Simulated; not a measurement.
# Spin susceptibility of hcp cadmium from the electron gas: Pauli moment and exchange enhancement

## What is wanted

A magnetic background correction or a Knight-shift analysis for a cadmium part needs the spin moment that a field induces in the conduction electrons. This memo estimates it for hexagonal close-packed Cd from the electron gas and asks whether the estimate is good enough to use. The field is 300 T, chosen to match a reference calculation. The response is linear, so the moment scales down to laboratory fields.

The model spreads the two outer electrons of each atom over a uniform positive background. The filled 4d shell lies well below the Fermi level and is left out. The serious approximation is the neglect of the lattice: with four electrons per cell, the Fermi sphere cuts zone boundaries, where a real crystal has gaps.

| quantity | symbol | value | unit | origin |
| --- | --- | --- | --- | --- |
| conduction electrons per cell (Cd 2 per atom) | $Z$ | 4 | – | electron count |
| cell volume | $V$ | 43.17 | Å³ | from the cell |
| applied field | $B$ | 300 | T | field of the reference calculation |
| formula units in the cell | $n$ | 2 | – | from the cell |

Constants: $a_B$ = 0.52918 Å; $\hbar^2/2m_0$ = 3.81 eV Å²; $\mu_B$ = 5.7884×10⁻⁵ eV/T; $N_A$ = 6.0221×10²³ 1/mol; $e$ = 1.6022×10⁻¹⁹ C; $k_B$ = 1.3806×10⁻²³ J/K.

## Free electrons in a field

In a sample of volume $\Omega$, each spin has $\Omega/(2\pi)^3$ states per unit volume of $k$ space. Filling a sphere of radius $k_\sigma$ gives

$$N_\sigma=\frac{\Omega}{(2\pi)^3}\,\frac{4\pi k_\sigma^3}{3}=\frac{\Omega k_\sigma^3}{6\pi^2}.$$

With both spins equally filled and $Z$ electrons in the cell volume $V$,

$$k_F=\left(\frac{3\pi^2Z}{V}\right)^{1/3}=\left(\frac{3\pi^2\times4}{43.17\ \text{Å}^3}\right)^{1/3}=1.400\ \text{Å}^{-1}.$$

The density parameter is the radius of the sphere holding one electron, in Bohr radii:

$$r_s=\frac{1}{a_B}\left(\frac{3V}{4\pi Z}\right)^{1/3}=\frac{1}{0.52918\ \text{Å}}\left(\frac{3\times43.17\ \text{Å}^3}{50.27}\right)^{1/3}=2.59.$$

The Fermi energy is

$$E_F=\frac{\hbar^2k_F^2}{2m_0}=3.81\ \text{eV Å}^2\times(1.400\ \text{Å}^{-1})^2=7.468\ \text{eV}.$$

The number of electrons per cell with energy below $E$ is $Z(E/E_F)^{3/2}$. Its derivative at $E_F$ is the density of states for both spins:

$$N=\frac{3Z}{2E_F}=\frac{3\times4}{2\times7.468\ \text{eV}}=0.8034\ \text{states/eV}.$$

A field lowers one spin band by $\mu_BB$ and raises the other by as much. Each band has density $N/2$, so the populations differ by $2(N/2)\mu_BB$. In units of $\mu_B$ per cell, the Pauli moment is

$$M_0=\mu_BNB=5.7884\times10^{-5}\ \tfrac{\text{eV}}{\text{T}}\times0.8034\ \text{eV}^{-1}\times300\ \text{T}=0.0140.$$

## Exchange

Let $\zeta$ be the fractional spin polarisation. The two spins then hold fractions $(1\pm\zeta)/2$ of the electrons, with $k_\pm=k_F(1\pm\zeta)^{1/3}$.

**Kinetic energy.** The mean over one sphere is

$$\frac{\int_0^{k_\sigma}(\hbar^2k^2/2m_0)\,k^2dk}{\int_0^{k_\sigma}k^2dk}=\frac35\,\frac{\hbar^2k_\sigma^2}{2m_0}.$$

Weighting the two spins and expanding gives, per electron,

$$\frac35E_F\,\frac{(1+\zeta)^{5/3}+(1-\zeta)^{5/3}}{2}\approx\frac35E_F\left[1+\frac59\zeta^2\right].$$

**Exchange energy.** In first order, with plane waves, only electrons of equal spin contribute:

$$E_{x,\sigma}=-\frac{e^2}{2\varepsilon_0\Omega}\left(\frac{\Omega}{(2\pi)^3}\right)^2\iint\frac{d^3k\,d^3k'}{|\mathbf k-\mathbf k'|^2}.$$

For a fixed difference $q=|\mathbf k-\mathbf k'|$, the allowed $\mathbf k$ fill the overlap of two spheres displaced by $q$. The double integral becomes

$$\int_0^{2k_\sigma}\frac{4\pi q^2dq}{q^2}\,\frac{4\pi k_\sigma^3}{3}\left[1-\frac{3q}{4k_\sigma}+\frac{q^3}{16k_\sigma^3}\right]
=\frac{16\pi^2k_\sigma^3}{3}\left(2-\frac32+\frac14\right)k_\sigma=4\pi^2k_\sigma^4.$$

Dividing $E_{x,\sigma}$ by $N_\sigma$ leaves $-3e^2k_\sigma/16\pi^2\varepsilon_0$ per electron. The weighted sum over spins is

$$-\frac{3e^2k_F}{16\pi^2\varepsilon_0}\,\frac{(1+\zeta)^{4/3}+(1-\zeta)^{4/3}}{2}\approx-\frac{3e^2k_F}{16\pi^2\varepsilon_0}\left[1+\frac29\zeta^2\right].$$

**Response.** The $\zeta^2$ terms are $E_F/3$ and $-e^2k_F/24\pi^2\varepsilon_0$. With $e^2/4\pi\varepsilon_0=\hbar^2/m_0a_B$, the size of the second relative to the first is $1/(\pi k_Fa_B)$. The energy per electron in the field is therefore

$$\frac{E_F}{3}\left(1-\frac{1}{\pi k_Fa_B}\right)\zeta^2-\mu_BB\,\zeta.$$

Setting its derivative to zero and multiplying $\zeta$ by $Z$ returns the Pauli moment times

$$S_x=\frac{\chi}{\chi_0}=\frac{1}{1-1/(\pi k_Fa_B)}=\frac{1}{1-\alpha r_s/\pi},\qquad \alpha=\left(\frac{4}{9\pi}\right)^{1/3}.$$

For cadmium,

$$\pi k_Fa_B=\pi\times1.400\times0.52918=2.327,\qquad S_x=\frac{1}{1-1/2.327}=1.75,$$

$$M_x=S_xM_0=1.75\times0.0140=0.0245\ \mu_B\ \text{per cell}.$$

## A thermal check on the density of states

The electronic heat capacity depends on the same $N$. Heating adds the energy

$$2N(k_BT)^2\int_0^\infty\frac{x\,dx}{e^x+1}=\frac{\pi^2}{6}N(k_BT)^2$$

per cell, so the heat capacity is $\gamma_0T$ with $\gamma_0=\pi^2k_B^2N/3$. Dividing $N$ by $e$ converts it to states per joule, and $N_A/n$ converts cells to moles of Cd:

$$\gamma_0=\frac{\pi^2}{3}(1.3806\times10^{-23})^2\,\frac{0.8034}{1.6022\times10^{-19}}\,\frac{6.0221\times10^{23}}{2}\times10^3=0.947\ \frac{\text{mJ}}{\text{mol K}^2}.$$

| step | symbol | value | unit |
| --- | --- | --- | --- |
| Fermi wave vector | $k_F$ | 1.400 | 1/Å |
| density parameter | $r_s$ | 2.59 | – |
| Fermi energy | $E_F$ | 7.468 | eV |
| density of states per cell | $N$ | 0.8034 | states/eV |
| Pauli moment | $M_0$ | 0.0140 | μB |
| exchange-only enhancement | $S_x$ | 1.75 | – |
| enhanced moment | $M_x$ | 0.0245 | μB |
| free-electron Sommerfeld coefficient | $\gamma_0$ | 0.947 | mJ/(mol K²) |

## How far the estimate can be trusted

The reference is a density-functional calculation with the PBE functional, made self-consistent in a field that acts on the spins alone.

| quantity | this estimate | held against | unit | estimate less reference |
| --- | --- | --- | --- | --- |
| induced moment per cell, Pauli | 0.0140 | 0.00978 (a) | μB | +0.00422 (+43 %) |
| induced moment per cell, exchange-enhanced | 0.0245 | 0.00978 (a) | μB | +0.0147 (+151 %) |

(a) Full calculation: unnamed code, PBE, k mesh 21×21×10, self-consistent run in a uniform Zeeman field, smearing 0.07 eV.

The electron gas gives the order of magnitude and no more. The Pauli value is too high by 43 %, and exchange makes it worse. The bare value comes nearer only because its missing enhancement partly offsets its excess of states.

Correlation accounts for part of the second miss. It opposes exchange and brings the enhancement of a gas at this density down to roughly 1.3. The moment would still be nearly twice the reference.

The rest points to the density of states. The reference moment is about 0.7 of the Pauli value although it contains an enhancement. The electronic entropy of the full calculation shows a density of states roughly 0.6 of the free-electron one, which leaves only a modest enhancement, between about 1.1 and 1.2. Gaps at the zone boundaries, which remove Fermi surface, have the right sign. The measured electronic heat capacity of cadmium supports this: it lies below the free-electron value, even though lattice vibrations raise it.

The reference has its own doubt. Its $21\times21\times10$ mesh has points about 0.1 Å⁻¹ apart, over which a free-electron energy near $E_F$ changes by about 1 eV. The smearing is only 0.07 eV, so rather few symmetry-distinct points carry the response, and the moment may have a noticeable sampling error. The lowered density of states does not rest on this mesh alone, since the measured heat capacity points the same way.

## Number to use, and how to improve it

Use the reference moment, 0.00978 $\mu_B$ per cell at 300 T, or roughly $3.3\times10^{-5}\ \mu_B$ per cell and tesla. The coarse mesh is its main numerical uncertainty.

A better number needs the same calculation on successively denser meshes until the moment settles. A measured heat-capacity coefficient, corrected for lattice vibrations and divided by $\gamma_0$, would check the density of states independently. A magnetometer reading must first be corrected for the diamagnetism of the cores and of the electrons' orbital motion; for free electrons the latter is minus one third of the Pauli term.

## Range of validity

- **Temperature:** The Pauli formula needs $k_BT\ll E_F$, which holds throughout solid cadmium. In the real metal, structure in the density of states near $E_F$ can bring in a temperature dependence much earlier.
- **Field:** The spin response is linear while $\mu_BB\ll E_F$; at 300 T, $\mu_BB$ is about 0.02 eV. In a clean, cold crystal, Landau quantisation adds oscillations to the total moment at far lower fields.
- **Size:** The levels must lie closer together than $k_BT$. At 1 K this fails for particles below roughly 10 nm, where the response depends on whether the electron number is even or odd.
- **Doping:** At fixed volume $E_F\propto Z^{2/3}$, so the gas gives $N\propto Z^{1/3}$, a weak dependence. In an alloy, the movement of the Fermi level relative to the zone-boundary gaps can outweigh it.
- **Coupling:** The exchange formula overestimates the enhancement increasingly as the density falls, and it diverges near $r_s=6$. Correlation must be included well before that point.

Measured cost of this study's runs, whether or not they are used above (PBE, spin-polarised, Cd, 2 atoms, k-mesh 21×21×10, cutoff 420 eV), all on 2 threads of Arm Neoverse N1, shared host:

| run | wall time |
| --- | --- |
| SCF, fields at the nuclei and DOS | 49 s |
| SCF and fields at the nuclei | 37 s |

[Starting structures of one or more of these runs were taken from the Crystallography Open Database.]
